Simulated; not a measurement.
**Glassy 76Al2O3-24P2O5 (mol %) (137 atoms): cheaper and dearer calculations compared**

One fixed geometry of glassy 76Al2O3-24P2O5 (mol %) (137 atoms) is solved on a ladder of settings. A setting counts as converged where the r.m.s. difference of forces stays under 1 % of the r.m.s. force.

Main program and level: unnamed code; Kohn-Sham DFT, PBE, PAW (set soft_2), plane waves.

### 1. Set-up

The cell holds 137 atoms: 38 Al, 12 P and 87 O. Its edges and angles: a = 11.638 Å, b = 11.638 Å, c = 11.638 Å, α = 90.0°, β = 90.0°, γ = 90.0°. 137 atoms (38 Al, 12 P, 87 O) placed at random at 2.77 g/cm³, melted at 4000 K for 10 ps at fixed volume with the Morse and Coulomb pair potential with partial charges (Pedone, Malavasi, Menziani, Cormack and Segre, J. Phys. Chem. B 110, 11780 (2006)). Quenched from 4000 K to 300 K at 50 K/ps and fixed volume, held 10 ps at zero pressure.

Before any run, some limits are plain. The quench rate of 50 K/ps far exceeds what a furnace or splat quench reaches, so expect more defects and frozen-in strain than in a real sample. The network of bonds at the start is that of the classical potential that made the cell, and needn't be the one that DFT or experiment would give. Sampling is at Γ alone, for a cell whose shortest periodic width is 12 Å.

### 2. Plane-wave single point

This run is the reference for what follows, at a cutoff of 420 eV.

File input.yaml:

```yaml
crystal:
  lattice:
    - [11.63754, 0.0, 0.0]
    - [0.0, 11.63754, 0.0]
    - [0.0, 0.0, 11.63754]
  atoms:
    - { symbol: Al, position: [0.68525, 0.09248, 0.43801] }
    - { symbol: Al, position: [0.89465, 0.01485, 0.57772] }
    - { symbol: Al, position: [0.09103, 0.4076, 0.34848] }
    - { symbol: Al, position: [0.60936, 0.33222, 0.5407] }
    - { symbol: Al, position: [0.83042, 0.4798, 0.57071] }
    - { symbol: Al, position: [0.09508, 0.09237, 0.14298] }
    - { symbol: Al, position: [0.11238, 0.03036, 0.72269] }
    - { symbol: Al, position: [0.1297, 0.23331, 0.52452] }
    - { symbol: Al, position: [0.89567, 0.45574, 0.02079] }
    - { symbol: Al, position: [0.54104, 0.98312, 0.92344] }
    - { symbol: Al, position: [0.2931, 0.84774, 0.27704] }
    - { symbol: Al, position: [0.50688, 0.21503, 0.32634] }
    - { symbol: Al, position: [0.88496, 0.71022, 0.1482] }
    - { symbol: Al, position: [0.03196, 0.86196, 0.00964] }
    - { symbol: Al, position: [0.32008, 0.08185, 0.59667] }
    - { symbol: Al, position: [0.48884, 0.41737, 0.78433] }
    - { symbol: Al, position: [0.295, 0.1447, 0.33126] }
    - { symbol: Al, position: [0.72444, 0.86329, 0.44756] }
    - { symbol: Al, position: [0.34978, 0.23492, 0.93961] }
    - { symbol: Al, position: [0.1259, 0.26332, 0.86004] }
    - { symbol: Al, position: [0.3765, 0.74236, 0.62674] }
    - { symbol: Al, position: [0.88404, 0.65594, 0.88251] }
    - { symbol: Al, position: [0.21634, 0.01256, 0.92339] }
    - { symbol: Al, position: [0.12717, 0.33196, 0.09434] }
    - { symbol: Al, position: [0.5039, 0.1952, 0.75638] }
    - { symbol: Al, position: [0.73005, 0.86666, 0.73873] }
    - { symbol: Al, position: [0.80258, 0.00479, 0.96906] }
    - { symbol: Al, position: [0.9947, 0.8486, 0.7921] }
    - { symbol: Al, position: [0.86433, 0.25827, 0.60847] }
    - { symbol: Al, position: [0.07944, 0.59344, 0.97335] }
    - { symbol: Al, position: [0.84626, 0.04418, 0.25498] }
    - { symbol: Al, position: [0.29137, 0.33335, 0.68444] }
    [... 99 atom lines left out ...]
    - { symbol: O, position: [0.68778, 0.94389, 0.87675] }
    - { symbol: O, position: [0.53507, 0.12377, 0.87379] }
    - { symbol: O, position: [0.95606, 0.83126, 0.12869] }
    - { symbol: O, position: [0.10381, 0.57686, 0.63275] }
    - { symbol: O, position: [0.20302, 0.59102, 0.89084] }
    - { symbol: O, position: [0.82301, 0.35857, 0.92319] }
kpoints:
  mp_grid: { grid: [1, 1, 1] }
hamiltonian:
  xc: pbe
scf:
  occupations: { method: fixed }
output:
  forces: true
  stress: true
  populations: true
  dos:
    method: { smearing: { sigma: 0.15 } }
    de: 0.1
    projected: { site_lists: { Al: [Al], O: [O], P: [P] } }
  eigenvalues: true
  write_density: true
  write_potential: true
  volumetric_format: npy
```

Run with:

```bash
$ dft run input.yaml --threads 8 --pin off --max-ram 15872MiB --backend cpu --events-out ev --progress --plain --runs-dir out
```

Numbers of over 12 decimals in the logs are rounded to 6 here.

The log of the run:

```text
Engine: dft, x86_64-unknown-linux-gnu
Pseudopotentials: kind: paw
Pseudopotential: Al, paw, valence charge 3, recommended cutoff 420 eV (normal), Al.paw
Pseudopotential: P, paw, valence charge 5, recommended cutoff 420 eV (normal), P.paw
Pseudopotential: O, paw, valence charge 6, recommended cutoff 420 eV (normal), O.paw
[... 5 lines on functional and potentials left out ...]
Crystal: 137 atoms, lattice volume = 1576.099 Å³
Basis set: ecut = 420 eV, 31031 PW (Γ), exchange–correlation on 160×160×160 points (8 copies of the dense FFT grid, shifted against one another)
Bands: 485, of which v1, the nominal top of the filled ones, is band 348 counted from 1 (347 counted from 0)
Symmetry: 1 space group operations
Space group: P1 (ITA 1), of the structure as read, at distance tolerance 1.2e-4 Å
k-points: 1
[... 7 lines on functional and potentials left out ...]
Initial density: superposition of atomic densities (neutral atoms: chi_scale 0, normalization atom), corrected by the library's trained network
Initial wavefunctions: pseudopotential atomic-orbital guess
Functional: x = pbe(κ = 0.804, μ = 0.219515), c = pbe(β = 0.066725)
SCF iter   1: F=—  HF=-78997.935214 eV  |F-HF|=—  |Δ(HF+E_count)|=         —  Δρ=2.63e-3  dr2=1.61e-1  ethr=1.77e-3  ⟨swp⟩=5.0  Hψ=2032  notcnv=0  defer=132
preconditioner: auto → Resta (q_TF=auto, 2.381 Å⁻¹)  ε∞=3.3  [insulator: Δε(μ)=3.483 eV  Ē_g=16.409 eV  n_scr=364 (ndim 8)  ℏωp=24.7 eV  f_vac=0.085  ε∞_Penn≈3.3]
SCF iter   2: F=—  HF=-78997.921943 eV  |F-HF|=—  |Δ(HF+E_count)|=   1.33e-2  Δρ=1.38e-3  dr2=3.77e-2  ethr=2.31e-5  ⟨swp⟩=3.0  Hψ=967  notcnv=0  defer=135
SCF iter   3: F=—  HF=-78997.924432 eV  |F-HF|=—  |Δ(HF+E_count)|=   2.49e-3  Δρ=5.69e-4  dr2=8.65e-3  ethr=5.42e-6  ⟨swp⟩=3.0  Hψ=706  notcnv=0  defer=135
SCF iter   4: F=—  HF=-78997.923824 eV  |F-HF|=—  |Δ(HF+E_count)|=   6.07e-4  Δρ=1.83e-4  dr2=6.53e-4  ethr=1.24e-6  ⟨swp⟩=3.0  Hψ=623  notcnv=0  defer=135
SCF iter   5: F=—  HF=-78997.923915 eV  |F-HF|=—  |Δ(HF+E_count)|=   9.07e-5  Δρ=1.16e-4  dr2=1.74e-4  ethr=9.39e-8  ⟨swp⟩=3.0  Hψ=711  notcnv=0  defer=133
SCF iter   6: F=—  HF=-78997.923897 eV  |F-HF|=—  |Δ(HF+E_count)|=   1.79e-5  Δρ=3.95e-5  dr2=2.26e-5  ethr=2.50e-8  ⟨swp⟩=2.0  Hψ=695  notcnv=0  defer=132
SCF iter   7: F=—  HF=-78997.923771 eV  |F-HF|=—  |Δ(HF+E_count)|=   1.26e-4  Δρ=1.30e-5  dr2=2.85e-6  ethr=3.24e-9  ⟨swp⟩=3.0  Hψ=1178  notcnv=0  defer=132
SCF iter   8: F=—  HF=-78997.923773 eV  |F-HF|=—  |Δ(HF+E_count)|=   2.07e-6  Δρ=7.40e-6  dr2=7.23e-7  ethr=4.09e-10  ⟨swp⟩=3.0  Hψ=665  notcnv=0  defer=132
SCF iter   9: F=-78997.923773 eV  HF=-78997.923773 eV  |F-HF|=1.42e-8  |Δ(HF+E_count)|=   9.17e-8  Δρ=2.36e-6  dr2=7.88e-8  ethr=1.44e-11  ⟨swp⟩=26.0  Hψ=5807  notcnv=0
SCF 1 converged in 9 iterations: F = -78997.923773 eV  dr2 = 7.88e-8
  greatest PAW one-centre occupation: 0.870 electrons in one spin orbital (limit 2), on the O atom at site 75 (counted from 0), in its partial waves of l = 0
SCF converged after 9 iterations
Free energy (F): -78997.923773 eV
Harris-Foulkes:  -78997.923773 eV  (|F-HF|=1.42e-8)
Internal energy: -78997.923773 eV  (E = F + TS)
E sigma→0 (E₀):  -78997.923773 eV
Fermi energy:    5.002095 eV
--- Per-component energies (eV) ---
  E_band       = -2019.565555
  E_kinetic    = 17512.969243
  E_local      = -42209.181221  (includes V_loc(G=0)·N_el)
  E_nonlocal   = 4933.171849
  E_hartree    = 15671.715166
  E_xc         = -8776.302217
  E_vxc        = -10163.169774  (∫ρ·V_xc dr)
  E_paw        = -38432.332840  (= ΣΔE_a)
  E_vpaw       = -3436.996950  (= ΣTr[D̂ρ^β])
  E_aug_tail   = 0.221640  (compensation charges beyond the density's cutoff)
  E_ewald      = -27698.185394
  E_smearing   = -0.000000  (= −TS)
  E_closure    = 0.000000  (closes the sum)
  Σ components = -78997.923773   (vs F -78997.923773, Δ=0.00e0)
--- Forces (eV/Å), atoms counted from 1 ---
  atom   1  Al    -1.67211710     0.79284932    -2.54463485
  atom   2  Al     0.02916272     0.17092717    -0.09372449
  atom   3  Al    -0.27167174     0.18132625    -3.83824506
  atom   4  Al    -0.74122486    -0.86640523     0.76804143
  atom   5  Al    -0.26185382     0.36072475     0.87001432
  atom   6  Al     0.19383058    -0.17016920    -0.20203466
  atom   7  Al    -0.24962519    -0.71991085     0.65409522
  atom   8  Al    -0.71110753    -2.09175300     0.33275594
  atom   9  Al     0.22468262    -3.93707973    -0.28330604
  atom  10  Al     1.02395858     1.61442165     0.33681014
  atom  11  Al    -0.03421033     0.77171769     0.36196200
  atom  12  Al     0.69567340     0.27372857    -0.46268431
  atom  13  Al    -1.41782406    -0.70868277    -0.03519037
  atom  14  Al    -0.30831371     1.27110415     0.59383083
[...]
atom 136  O      1.14312756    -0.25785488    -1.06999764
  atom 137  O     -0.62389305     1.29522746     0.57320703
  max |Σ_I F_I| component: 2.30e-4 eV/Å
--- Stress (GPa, compression-positive) ---
        8.001022       1.533535      -0.313110
        1.533540      10.715116      -0.893052
       -0.313121      -0.893060       9.162217
  P = ⅓ Tr σ = 9.2928 GPa (92.928 kbar)
--- Band table (eV) ---
  k-point 0: bands = ["-18.0004", "-17.9499", "-17.7270", "-16.8135", [... 469 levels ...], "15.5085", "15.5331", "15.5580", "15.5897", "15.6211", "15.6857", "15.7065", "15.7254", "15.7379", "15.7632", "15.7900", "15.8371"]
--- Löwdin populations: 137 sites ---
  site symbol       q [e]
     0     Al      1.6386
     1     Al      1.6291
     2     Al      1.6290
[...]
136      O      6.7747
  spilling = 0.011820 (of n_electrons = 696.000000)
```

Run time: 16 s. Hardware: 8 threads of Intel Xeon Platinum 8488C (Sapphire Rapids), shared host; peak memory 2.4 GiB.

Read from the output:

```yaml
free_energy: -78997.9238 eV
free_energy_per_atom: -576.6272 eV/atom
scf_cycles: 9
pressure: 9.293 GPa
r_m_s_force_component: 1.065 eV/Å
longest_force: 4.035 eV/Å
fermi_energy: 5.002 eV
spacing_of_highest_filled_and_lowest_empty_level: 3.506 eV
spilling_of_the_projection: 0.01182
```

The r.m.s. force component of 1.1 eV/Å and the pressure of 9.3 GPa set the scale for the differences below.

### 3. Cutoff 300 eV

A lower cutoff means fewer plane waves; the question is what that does to the forces. It goes from 420 to 300 eV.

input.yaml, the sections that differ from step 2:

```yaml
output:
  forces: true
  stress: true
  populations: true
  dos:
    method: { smearing: { sigma: 0.08 } }
    de: 0.1
    projected: { site_lists: { Al: [Al], O: [O], P: [P] } }
  eigenvalues: true
basis:
  ecutwfc: "300 eV"
# crystal, kpoints, hamiltonian, scf: as in step 2
```

The log of the run:

```text
Warning: basis.ecutwfc = 300 eV is below the records' recommended 420 eV, and the density's cutoff is lower with it unless basis.ecutrho_ratio is high enough to keep the records' density cutoff: compare with a run at a higher cutoff
[...]
Crystal: 137 atoms, lattice volume = 1576.099 Å³
Basis set: ecut = 300 eV, 18805 PW (Γ), exchange–correlation on 144×144×144 points (8 copies of the dense FFT grid, shifted against one another)
Bands: 485, of which v1, the nominal top of the filled ones, is band 348 counted from 1 (347 counted from 0)
Symmetry: 1 space group operations
[...]
k-points: 1
[...]
SCF iter   1: F=—  HF=-78960.560400 eV  |F-HF|=—  |Δ(HF+E_count)|=         —  Δρ=1.80e-2  dr2=1.30e0  ethr=1.77e-3  ⟨swp⟩=7.0  Hψ=1965  notcnv=0  defer=131
[...]
SCF iter  10: F=-78960.638774 eV  HF=-78960.638775 eV  |F-HF|=5.14e-8  |Δ(HF+E_count)|=   7.88e-8  Δρ=2.73e-6  dr2=8.67e-8  ethr=1.44e-11  ⟨swp⟩=22.0  Hψ=3811  notcnv=0
SCF 1 converged in 10 iterations: F = -78960.638774 eV  dr2 = 8.67e-8
[...]
SCF converged after 10 iterations
Free energy (F): -78960.638774 eV
[...]
Internal energy: -78960.638774 eV  (E = F + TS)
E sigma→0 (E₀):  -78960.638774 eV
Fermi energy:    5.004020 eV
[...]
--- Forces (eV/Å), atoms counted from 1 ---
  atom   1  Al    -1.75840337     0.76102716    -2.61822575
  atom   2  Al    -0.01289719     0.12772092    -0.10934084
  atom   3  Al    -0.25994725     0.17797143    -3.94951712
  atom   4  Al    -0.76507095    -0.86766091     0.79487104
  atom   5  Al    -0.27247127     0.35834250     0.87903907
  atom   6  Al     0.15635118    -0.23097253    -0.15597686
  atom   7  Al    -0.26627897    -0.71612607     0.73262374
  atom   8  Al    -0.68678719    -2.18985815     0.29687901
  atom   9  Al     0.21380724    -4.00929808    -0.32096611
  atom  10  Al     1.11768573     1.62628876     0.36345091
  atom  11  Al    -0.03761319     0.81324618     0.37408181
  atom  12  Al     0.76056874     0.26185344    -0.47338078
  atom  13  Al    -1.43842237    -0.80105903    -0.08688908
  atom  14  Al    -0.22022638     1.26946471     0.57360255
[...]
atom 136  O      1.03491316    -0.25671827    -1.07979211
  atom 137  O     -0.70965377     1.39107209     0.63754429
  max |Σ_I F_I| component: 9.46e-4 eV/Å
--- Stress (GPa, compression-positive) ---
        8.231168       1.604902      -0.323252
        1.604908      10.979556      -0.960382
       -0.323264      -0.960390       9.364166
  P = ⅓ Tr σ = 9.5250 GPa (95.250 kbar)
--- Band table (eV) ---
[...]
--- Löwdin populations: 137 sites ---
  site symbol       q [e]
     0     Al      1.6250
     1     Al      1.6159
     2     Al      1.6147
[...]
136      O      6.7870
  spilling = 0.011107 (of n_electrons = 696.000000)
```

Run time: 11 s. Hardware: 8 threads; peak memory 1.7 GiB; 72 s of CPU time.

The program notes that the cutoff lies under the one recommended for these potentials.

Forces differ from the reference by 52 meV/Å r.m.s., 4.9 % of their size, over a tolerance of 1 %; the energy by +272 meV/atom, the pressure by +0.23 GPa and the gap by -0.040 eV. The setting is coarser than the default on purpose.

### 4. Functional r2SCAN (500 eV)

The meta-GGA r2SCAN uses the kinetic energy density as well as the density and its gradient. Besides, the cutoff goes from 420 to 500 eV.

This step: Kohn-Sham DFT, r2SCAN, PAW (set soft_2), plane waves.

input.yaml, the sections that differ from step 3:

```yaml
hamiltonian:
  xc: r2scan
output:
  forces: true
  stress: true
  populations: true
  dos:
    method: { smearing: { sigma: 0.15 } }
    de: 0.1
    projected: { site_lists: { Al: [Al], O: [O], P: [P] } }
  eigenvalues: true
# crystal, kpoints, scf: as in step 3
# basis: removed
```

The log of the run:

```text
[...]
Crystal: 137 atoms, lattice volume = 1576.099 Å³
Basis set: ecut = 500 eV, 40099 PW (Γ), exchange–correlation on 360×360×360 points (64 copies of the dense FFT grid, shifted against one another)
Bands: 485, of which v1, the nominal top of the filled ones, is band 348 counted from 1 (347 counted from 0)
Symmetry: 1 space group operations
[...]
k-points: 1
[...]
SCF iter   1: F=—  HF=-79272.089164 eV  |F-HF|=—  |Δ(HF+E_count)|=         —  Δρ=8.29e-3  dr2=1.18e0  dr2_τ=1.13e1  ethr=1.77e-3  ⟨swp⟩=5.0  Hψ=1905  notcnv=0  defer=132
[...]
SCF iter   9: F=—  HF=-79276.353675 eV  |F-HF|=—  |Δ(HF+E_count)|=   1.34e-7  Δρ=3.21e-6  dr2=1.40e-7  dr2_τ=1.68e-8  ethr=1.70e-10  ⟨swp⟩=3.0  Hψ=702  notcnv=0  defer=135
SCF iter  10: F=-79276.353675 eV  HF=-79276.353675 eV  |F-HF|=7.23e-9  |Δ(HF+E_count)|=   2.67e-8  Δρ=1.54e-6  dr2=3.25e-8  dr2_τ=4.49e-9  ethr=1.44e-11  ⟨swp⟩=21.0  Hψ=3929  notcnv=0
SCF 1 converged in 10 iterations: F = -79276.353675 eV  dr2 = 3.25e-8
[...]
SCF converged after 10 iterations
Free energy (F): -79276.353675 eV
[...]
Internal energy: -79276.353675 eV  (E = F + TS)
E sigma→0 (E₀):  -79276.353675 eV
Fermi energy:    4.597742 eV
[...]
Σ components = -79276.353675   (vs F -79276.353675, Δ=0.00e0)
--- Forces (eV/Å), atoms counted from 1 ---
  atom   1  Al    -1.74771697     0.79386907    -2.63900499
  atom   2  Al     0.02011539     0.13974112    -0.09055210
  atom   3  Al    -0.23041077     0.13061611    -3.81772070
  atom   4  Al    -0.76880849    -0.92333542     0.78877514
[...]
atom 137  O     -0.36319196     0.91334577     0.45505645
  max |Σ_I F_I| component: 2.31e-4 eV/Å
--- Stress (GPa, compression-positive) ---
        2.453660       1.449135      -0.510290
        1.449141       5.176652      -0.837516
       -0.510291      -0.837544       3.572538
  P = ⅓ Tr σ = 3.7343 GPa (37.343 kbar)
--- Band table (eV) ---
[...]
--- Löwdin populations: 137 sites ---
  site symbol       q [e]
     0     Al      1.5814
     1     Al      1.5701
     2     Al      1.5781
[...]
136      O      6.8050
  spilling = 0.011968 (of n_electrons = 696.000000)
```

Elapsed: 33 s, on 8 threads; peak memory 4.9 GiB.

Forces differ from the reference by 156 meV/Å r.m.s., 15 % of their size; the pressure by -5.6 GPa and the gap by +0.62 eV. It took 33 s and 10 cycles; the reference's time can't be set against it, since the two runs asked for unlike analyses.

(Part 1 of 3 ends here.)

[Logs are printed without paths, hosts, clocks, repeated set-up lines and the standing remarks that a program may print on its own settings, such as how far it seeks lower states.]

[Hosts, paths, dates, database ids (printed as entryN), source tags and the programs' standing remarks are cut or masked in the printed files.]
